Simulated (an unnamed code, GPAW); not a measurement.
# Optical response of a layer of SrGe2N2 (model structure), part 2 of 2

Wanted: the polarisability per area and the absorbance of a SrGe2N2 (model structure) sheet. The cell was made here by substitution or stacking, whether or not such a phase is known. The cell is first relaxed with the unnamed code.

GPAW 26.7.0; DFT, revPBE, plane-wave PAW (GPAW data sets), scalar-relativistic, RPA, optical limit.

So far: Starting point; Relaxation.

**3. Ground state**

The self-consistent density comes first; it also tells whether there is a gap, which decides the occupations and the need for a Drude term.

This step: DFT, revPBE, plane-wave PAW (GPAW data sets), scalar-relativistic, ground state (GPAW 26.7.0).

The cell differs from the one that the last finished run ended in (c 34.551 → 21.807 Å).

The input, gs.py:

```python
from ase import Atoms
from ase.dft.bandgap import bandgap
from gpaw import GPAW, PW, FermiDirac

atoms = Atoms(['Sr', 'Ge', 'Ge', 'N', 'N'],
              cell=[[3.31341462, 0.00000001, 0.00000000],
                    [-1.65670731, 2.86950123, 0.00000000],
                    [0.00000000, 0.00000000, 21.80736046]],
              scaled_positions=[[0.66666667, 0.33333333, 0.50000000],
                                [1.00000000, 1.00000000, 0.36977088],
                                [0.33333333, 0.66666667, 0.63022912],
                                [1.00000000, 1.00000000, 0.58033182],
                                [0.33333333, 0.66666667, 0.41966818]],
              pbc=[True, True, False])
atoms.calc = GPAW(mode=PW(400), xc='revPBE', kpts={'size': (8, 8, 1), 'gamma': True},
                  occupations=FermiDirac(0.05), maxiter=150, txt='gs.txt')
print('energy (eV)', atoms.get_potential_energy())
print('Fermi level (eV)', atoms.calc.get_fermi_level())
print('valence electrons', atoms.calc.get_number_of_electrons())
print('gap (eV)', bandgap(atoms.calc, output=None)[0])
print('direct gap (eV)', bandgap(atoms.calc, direct=True, output=None)[0])
atoms.calc.write('gs.gpw')
```

Command:

```console
$ OMP_NUM_THREADS=1 python gs.py
```

Numbers of over 12 decimals in the logs are rounded to 6 here.

The log of the run:

```text
__  _  _
 | _ |_)|_||  |
 |__||  | ||/\| - 26.7.0

Versions:
  Python: 3.12.14
  ASE:    3.29.0
  Numpy:  2.5.5
  Scipy:  1.18.1
  Libxc:  7.0.0

Input parameters:
  mode=PW(ecut=400.0),
  kpts=MonkhorstPack(size=(8, 8, 1), gamma=True),
  maxiter=150,
  occupations=Occupations(name='fermi-dirac', width=0.05, fixmagmom=False),
  xc=XC(name='revPBE')

Diagonalizing LCAO Hamiltonian
Converting LCAO to pw mode

        Ge
             N

           Sr
        N
             Ge

Atoms  # Å, Bohr magnetons
|   | symbol |         x |        y |         z |    initial magnetic moments |
| 0 |     Sr |  1.656707 | 0.956500 | 10.903680 | ( 0.0000,  0.0000,  0.0000) |
| 1 |     Ge |  1.656707 | 2.869501 |  8.063727 | ( 0.0000,  0.0000,  0.0000) |
| 2 |     Ge | -0.000000 | 1.913001 | 13.743634 | ( 0.0000,  0.0000,  0.0000) |
| 3 |      N |  1.656707 | 2.869501 | 12.655505 | ( 0.0000,  0.0000,  0.0000) |
| 4 |      N | -0.000000 | 1.913001 |  9.151855 | ( 0.0000,  0.0000,  0.0000) |

Unit cell  # Å
| periodic |         x |        y |         z |   lengths |     angles |
|      yes |  3.313415 | 0.000000 |  0.000000 |  3.313415 |  90.000000 |
|      yes | -1.656707 | 2.869501 |  0.000000 |  3.313415 |  90.000000 |
|       no |  0.000000 | 0.000000 | 21.807360 | 21.807360 | 120.000000 |

Number of symmetries: 1
Symmetry operations  # r_c * U_cc + t_c -> r_c
|   | kind |            matrix            |
| 0 |  E   |  1, 0, 0,  0, 1, 0,  0, 0, 1 |

BZ-sampling:
  Number of BZ points: 64
  Number of IBZ points: 34

  Monkhorst-Pack size: [8, 8, 1]
  Monkhorst-Pack shift: [0.0625, 0.0625, 0.0]

K-points  # in reciprocal-cell coordinates
|     |                                coordinates |     weight |
|   0 | (  0.00000000,   0.00000000,   0.00000000) | 0.01562500 |
|   1 | (  0.00000000,   0.12500000,   0.00000000) | 0.03125000 |
|   2 | (  0.00000000,   0.25000000,   0.00000000) | 0.03125000 |
|   3 | (  0.00000000,   0.37500000,   0.00000000) | 0.03125000 |
|   4 | (  0.00000000,   0.50000000,   0.00000000) | 0.01562500 |
|   5 | (  0.12500000,  -0.37500000,   0.00000000) | 0.03125000 |
|   6 | (  0.12500000,  -0.25000000,   0.00000000) | 0.03125000 |
|   7 | (  0.12500000,  -0.12500000,   0.00000000) | 0.03125000 |
|   8 | (  0.12500000,   0.00000000,   0.00000000) | 0.03125000 |
|   9 | (  0.12500000,   0.12500000,   0.00000000) | 0.03125000 |
| ... |                                            |            |
|  33 | (  0.50000000,   0.50000000,   0.00000000) | 0.01562500 |

Plane wave coefficients: 3839
Cutoff: 400.0 eV

Spin-components: 1 (collinear spins)
Bands:           21
Projectors:      25
Spin-degeneracy: 2
Datatype:        complex128

Parallelization:
  kpt:    1
  domain: 1
  band:   1

Density:
  Valence electrons: 28.0
  Components: 1
  Grid points: [ 16  16 105]
  Charge: 0.0  # |e|

Potential:
  Grid points: [ 16  16 105]

species:
  Sr:
    name:    Strontium
    id:
    Z:       38.0
    valence: 10
    core:    28
    charge:  0.0  # [|e|]
    compensation charges:
      type: gauss
      rc: 0.40  # [Å]
      lmax: 2
    cutoffs:
      filter: 2.39  # [Å]
      core: 1.85  # [Å]
    projectors
    | kind |    occ | energy [eV] | rcut [Å] |
    |   4s |  2.000 |     -40.905 |    1.291 |
    |   5s |  2.000 |      -3.490 |    1.291 |
    |   4p |  6.000 |     -22.848 |    1.291 |
    |    p |        |       4.363 |    1.291 |
    |    d |        |       0.000 |    1.254 |

    Using partial waves for Sr as LCAO basis

  Ge:
    name:    Germanium
    id:
    Z:       32.0
    valence: 4
    core:    28
    charge:  0.0  # [|e|]
    compensation charges:
      type: gauss
      rc: 0.32  # [Å]
      lmax: 2
    cutoffs:
      filter: 1.77  # [Å]
      core: 3.42  # [Å]
    projectors
    | kind |    occ | energy [eV] | rcut [Å] |
    |   4s |  2.000 |     -11.662 |    1.005 |
    |   4p |  2.000 |      -3.852 |    1.005 |
    |    s |        |      15.549 |    1.005 |
    |    p |        |      23.359 |    1.005 |
    |    d |        |       0.000 |    1.005 |

    Using partial waves for Ge as LCAO basis

  N:
    name:    Nitrogen
    id:
    Z:       7.0
    valence: 5
    core:    2
    charge:  0.0  # [|e|]
    compensation charges:
      type: gauss
      rc: 0.18  # [Å]
      lmax: 2
    cutoffs:
      filter: 1.11  # [Å]
      core: 0.96  # [Å]
    projectors
    | kind |    occ | energy [eV] | rcut [Å] |
    |   2s |  2.000 |     -18.619 |    0.603 |
    |   2p |  3.000 |      -7.035 |    0.529 |
    |    s |        |       8.592 |    0.603 |
    |    p |        |      20.177 |    0.529 |
    |    d |        |       0.000 |    0.577 |

    Using partial waves for N as LCAO basis

Reference energy: -203672.162838  # eV

eigensolver:
  PPCG
  Converge bands: occupied
  niter=2

density mixing:
  MSR1-Mixer
  Pratt-step length: 0.05
  Maximum mixing coefficient: 0.75
  Old densities: 10
  SVD Regularization: 0.005
  Good broyden scale: 1.0
  Trust region scale: 1.0
  Backstep threshold: 4.0
  History deletion threshold: 6.0
  Fourier metric: weight=20.0, sigma=0.015

occupation numbers:
  Fermi-Dirac:
    width: 0.0500  # eV

poisson solver:
  ecut: 3200.0  # eV

xc functional:
  name: revPBE with 2 nearest neighbor stencil

convergence criteria:
- Maximum [total energy] change in last 3 cyles: 0.0005 eV / valence electron
- Maximum integral of absolute [dens]ity change: 0.0001 electrons / valence electron
- Maximum integral of absolute [eigenst]ate change: 4e-08 eV^2 / valence electron
maximum number of iterations: 150

SCF iterations
|iter     |      energy | eigst |  dens |
|iter:   1||  -25.791111 | +0.09 |       |
|iter:   2||  -24.675062 | -1.53 | -0.80 |
|iter:   3||  -22.904068 | -0.78 | -0.87 |
|iter:   4||  -22.890148 | -1.98 | -1.31 |
|iter:   5||  -22.848561 | -2.17 | -1.48 |
|iter:   6||  -22.827394 | -2.83 | -1.82 |
|iter:   7||  -22.827836 | -4.04 | -2.51 |
|iter:   8||  -22.827860c| -5.11 | -3.05 |
|iter:   9||  -22.827870c| -6.10 | -3.54 |
|iter:  10||  -22.827867c| -6.60 | -3.84 |
|iter:  11||  -22.827867c| -7.28 | -4.17c|
|iter:  12||  -22.827867c| -7.73c| -4.87c|

Converged in 12 steps
Energy contributions relative to reference atoms: (reference = -203672.162838)

Energy contributions:
  Kinetic:          14.796112
  Coulomb:          -9.019141
  Zero:             -0.530348
  External:          0.000000
  Xc:              -28.074491
  Entropy:          -0.000000
  Spinorbit:         0.000000
  ----------------------------
  Free energy:     -22.827867
  Extrapolated:    -22.827867

dipole moment: (10.072436, 16.293436, 0.001402)  # |e|*Ang

Fermi level: 0.149
Eigenvalues  # (at kpt = [0.000, 0.000, 0.000])
| band index |      eig [eV] | occ [0-2] |
|          0 |       -34.780 |     2.000 |
|        ... |               |           |
|          6 |        -7.283 |     2.000 |
|          7 |        -6.926 |     2.000 |
|          8 |        -2.088 |     2.000 |
|          9 |        -2.088 |     2.000 |
|         10 |        -2.059 |     2.000 |
|         11 |        -1.761 |     2.000 |
|         12 |        -1.761 |     2.000 |
|         13 |        -0.617 |     2.000 |
|         14 |         1.079 |     0.000 |
|         15 |         1.440 |     0.000 |
|         16 |         2.754 |     0.000 |
|         17 |         4.311 |     0.000 |
|         18 |         4.536 |     0.000 |
|         19 |         4.847 |     0.000 |
|         20 |         4.848 |     0.000 |

Gap: 1.570 eV
Transition (v -> c):
  (s=0, k=0, n=13, [0.00, 0.00, 0.00]) -> (s=0, k=33, n=14, [0.50, 0.50, 0.00])
Direct/indirect transitions are different
Direct gap: 1.695 eV
Transition at: (s=0, k=0, n=13, [0.00, 0.00, 0.00])
vacuum-level: 4.856  # V

--- standard output ---
energy (eV) -22.827867
Fermi level (eV) 0.149191
valence electrons 28.0
gap (eV) 1.570079
direct gap (eV) 1.695220
```

Numbers from this step:

| Item | Value |
| --- | --- |
| energy | -22.83 eV |
| Fermi energy | 0.1492 eV |
| gap on the k-mesh | 1.570 eV |
| direct gap on the mesh | 1.695 eV |
| electrons | 28 |

There is a gap, 1.57 eV on this mesh (points off the mesh can give less), so no carriers' term is needed.

**4. Bands for the response**

The response needs many more empty bands than the density does.

This step: DFT, revPBE, plane-wave PAW (GPAW data sets), scalar-relativistic, bands at fixed density (GPAW 26.7.0).

The input, nscf.py:

```python
from ase.dft.bandgap import bandgap
from gpaw import GPAW, FermiDirac

calc = GPAW('gs.gpw').fixed_density(kpts={'size': (14, 14, 1), 'gamma': True}, nbands=64, convergence={'bands': 58},
                                    occupations=FermiDirac(0.001), txt='nscf.txt')
print('gap (eV)', bandgap(calc, output=None)[0])
print('direct gap (eV)', bandgap(calc, direct=True, output=None)[0])
print('top band over the Fermi level (eV)', min(calc.get_eigenvalues(kpt=k)[57] for k in range(len(calc.get_ibz_k_points()))) - calc.get_fermi_level())
calc.write('full.gpw', mode='all')
```

Command:

```console
$ OMP_NUM_THREADS=1 python nscf.py
```

The log of the run:

```text
Diagonalizing LCAO Hamiltonian
Converting LCAO to pw mode
convergence criteria:
- Maximum integral of absolute [eigenst]ate change: 4e-08 eV^2 / valence electron
maximum number of iterations: 150

SCF iterations
|iter     |      energy | eigst |  dens |
|iter:   1||             | +3.47 |       |
|iter:   2||             | +2.17 |       |
|iter:   3||             | +1.06 |       |
|iter:   4||             | -0.26 |       |
|iter:   5||             | -1.29 |       |
|iter:   6||             | -2.22 |       |
|iter:   7||             | -2.92 |       |
|iter:   8||             | -3.62 |       |
|iter:   9||             | -4.17 |       |
|iter:  10||             | -4.69 |       |
|iter:  11||             | -5.10 |       |
|iter:  12||             | -5.52 |       |
|iter:  13||             | -5.93 |       |
|iter:  14||             | -6.33 |       |
|iter:  15||             | -6.63 |       |
|iter:  16||             | -6.91 |       |
|iter:  17||             | -7.12 |       |
|iter:  18||             | -7.28 |       |
|iter:  19||             | -7.32 |       |
|iter:  20||             | -7.43c|       |
SCF steps: 20
  __  _  _
 | _ |_)|_||  |
 |__||  | ||/\| - 26.7.0

Versions:
  Python: 3.12.14
  ASE:    3.29.0
  Numpy:  2.5.5
  Scipy:  1.18.1
  Libxc:  7.0.0

Input parameters:
  mode=PW(ecut=400.0),
  convergence={'bands': 58},
  gpts=array([ 16,  16, 105]),
  kpts=MonkhorstPack(size=(14, 14, 1), gamma=True),
  maxiter=150,
  nbands=64,
  occupations=Occupations(name='fermi-dirac', width=0.001, fixmagmom=False),
  parallel={},
  xc=XC(name='revPBE')

--- standard output ---
gap (eV) 1.570079
direct gap (eV) 1.695220
top band over the Fermi level (eV) 19.111071
```

**5. Dielectric function, RPA**

Local fields let the induced charge screen the field inside the cell, which as a rule lowers ε, most along directions where the density is uneven.

This step: DFT, revPBE, plane-wave PAW (GPAW data sets), scalar-relativistic, RPA, optical limit (GPAW 26.7.0).

The input, df.py:

```python
from gpaw.response.df import DielectricFunction

df = DielectricFunction('full.gpw', frequencies={'type': 'nonlinear', 'domega0': 0.03, 'omega2': 8},
                        ecut=50,
                        eta=0.2,
                        nbands=58,
                        truncation='2D',
                        txt='df.txt')
for direction in ['x', 'z']:
    df.get_polarizability(xc='RPA', direction=direction, filename=f'df_{direction}.csv')
```

Command:

```console
$ OMP_NUM_THREADS=1 python df.py
```

The log of the run:

```text
Using integrator: PointIntegrator
NonLinearFrequencyDescriptor(from 0.000 to 57.067 eV, 482 points)
Nonperiodic BCs:  [False False  True]
Using integrator: PointIntegrator
NonLinearFrequencyDescriptor(from 0.000 to 57.067 eV, 482 points)
Nonperiodic BCs:  [False False  True]

Calculating chi0 body with:
    Ground state adapter containing:
    Number of spins: 1
    Number of kpoints: 196
    Number of irreducible kpoints: 100
    Number of completely occupied states: 14
    Number of partially occupied states: 14

    Linear response parametrization:
    q_c: [0.0, 0.0, 0.0]
    Number of frequency points: 482
    Planewave cutoff: 50.0
    Number of bands: 58
    Number of planewaves: 151
    Broadening (eta): 0.2

Integrating chi0 body.

Symmetries of q_c:
    Direct symmetries (Uq -> q): 1
    Indirect symmetries (TUq -> q): 1
In total 2 allowed symmetries.

100 groups of equivalent kpoints. 48.979592% reduction.

Integral kind: spectral function

Calculating chi0 optical extensions with:
    Ground state adapter containing:
    Number of spins: 1
    Number of kpoints: 196
    Number of irreducible kpoints: 100
    Number of completely occupied states: 14
    Number of partially occupied states: 14

    Linear response parametrization:
    Number of frequency points: 482
    Planewave cutoff: 50.0
    Number of bands: 58
    Number of planewaves: 151
    Broadening (eta): 0.2
Integrating chi0 head and wings.

Symmetries of q_c:
    Direct symmetries (Uq -> q): 1
    Indirect symmetries (TUq -> q): 1
In total 2 allowed symmetries.

100 groups of equivalent kpoints. 48.979592% reduction.

Integral kind: spectral function wings
```

Numbers from this step:

| Item | Value |
| --- | --- |
| static polarisability along x | 5.422 Å |

The absorbance of the free sheet, E ∥ x has structure finer than the step of the table below, so its rows give means over 1 eV, whole bins alone (the curve runs from 0 to 19.1 eV). Peaks (eV: height): 3.9: 19.5, 4.9: 21.1, 6.6: 19.5.

Sum at mesh points, not converged in k; values under the direct gap are tails of Lorentzian lines. The absorbance of the free sheet, E ∥ x by photon energy; means over each step:

| photon energy (eV) | absorbance of the free sheet, E ∥ x (%) |
| --- | --- |
| 1 | 0.0979 |
| 2 | 0.846 |
| 3 | 7.83 |
| 4 | 17.6 |
| 5 | 19.3 |
| 6 | 18.1 |
| 7 | 16.9 |
| 8 | 11.8 |
| 9 | 9.45 |
| 10 | 8.43 |
| 11 | 5.55 |
| 12 | 5.21 |
| 13 | 4.84 |
| 14 | 4.92 |
| 15 | 5.26 |
| 16 | 5.50 |
| 17 | 4.51 |
| 18 | 4.27 |

The Im polarisability per area has structure finer than the step of the table below, so its rows give means over 0.5 eV, whole bins alone (the curve runs from 0 to 19.1 eV). Peaks (eV: height): E ∥ x 3.85: 9.98; E ∥ z 14.22: 0.826.

Sum at mesh points, not converged in k; values under the direct gap are tails of Lorentzian lines. The Im polarisability per area by photon energy; means over each step:

| photon energy (eV) | E ∥ x (Å) | E ∥ z (Å) |
| --- | --- | --- |
| 0.5 | 0.0587 | 0.00130 |
| 1.0 | 0.133 | 0.00310 |
| 1.5 | 0.258 | 0.00832 |
| 2.0 | 0.569 | 0.0213 |
| 2.5 | 1.56 | 0.0251 |
| 3.0 | 4.45 | 0.0397 |
| 3.5 | 7.60 | 0.0698 |
| 4.0 | 9.00 | 0.0805 |
| 4.5 | 7.91 | 0.0776 |
| 5.0 | 8.01 | 0.0924 |
| 5.5 | 6.71 | 0.118 |
| 6.0 | 5.82 | 0.152 |
| 6.5 | 5.48 | 0.189 |
| 7.0 | 4.59 | 0.188 |
| 7.5 | 3.49 | 0.210 |
| 8.0 | 2.61 | 0.186 |
| 8.5 | 2.09 | 0.160 |
| 9.0 | 1.76 | 0.151 |
| 9.5 | 1.79 | 0.141 |
| 10.0 | 1.45 | 0.175 |
| 10.5 | 1.11 | 0.213 |
| 11.0 | 0.817 | 0.270 |
| 11.5 | 0.739 | 0.320 |
| 12.0 | 0.728 | 0.383 |
| 12.5 | 0.662 | 0.417 |
| 13.0 | 0.605 | 0.574 |
| 13.5 | 0.618 | 0.621 |
| 14.0 | 0.586 | 0.745 |
| 14.5 | 0.521 | 0.760 |
| 15.0 | 0.585 | 0.679 |
| 15.5 | 0.633 | 0.683 |
| 16.0 | 0.573 | 0.666 |
| 16.5 | 0.503 | 0.676 |
| 17.0 | 0.437 | 0.770 |
| 17.5 | 0.394 | 0.757 |
| 18.0 | 0.386 | 0.769 |
| 18.5 | 0.400 | 0.772 |

**6. Results**

| Item | Value |
| --- | --- |
| static polarisability along x | 5.42 Å |

What this shows: At this level (revPBE, RPA) the SrGe2N2 sheet has a static in-plane polarisability of 5.42 Å and absorbs 1.2 % of green light at normal incidence. On the mesh the gap is 1.57 eV and the least direct gap 1.70 eV, so on this mesh the band edges lie at different points. Excitons and phonon-assisted transitions are missing; revPBE gaps are as a rule too small, which pulls the onset down and the polarisability up. The curves end at 19 eV, about where the summed bands run out. GPAW gives the polarisability directly, with the Coulomb interaction cut off across the sheet. The mesh misses the corner K of the hexagonal zone, so gaps read from it can be too wide where band edges lie there. The sum runs over mesh points 0.16 Å⁻¹ apart with no interpolation, so peaks are partly noise of the mesh and static values carry its error.

[Machine, clock and banner lines and Python warnings are left out of the logs.]

[Logs are printed without paths, hosts, clocks, repeated set-up lines and the standing remarks that a program may print on its own settings, such as how far it seeks lower states.]

[Hosts, paths, dates, database ids (printed as entryN), source tags and the programs' standing remarks are cut or masked in the printed files.]
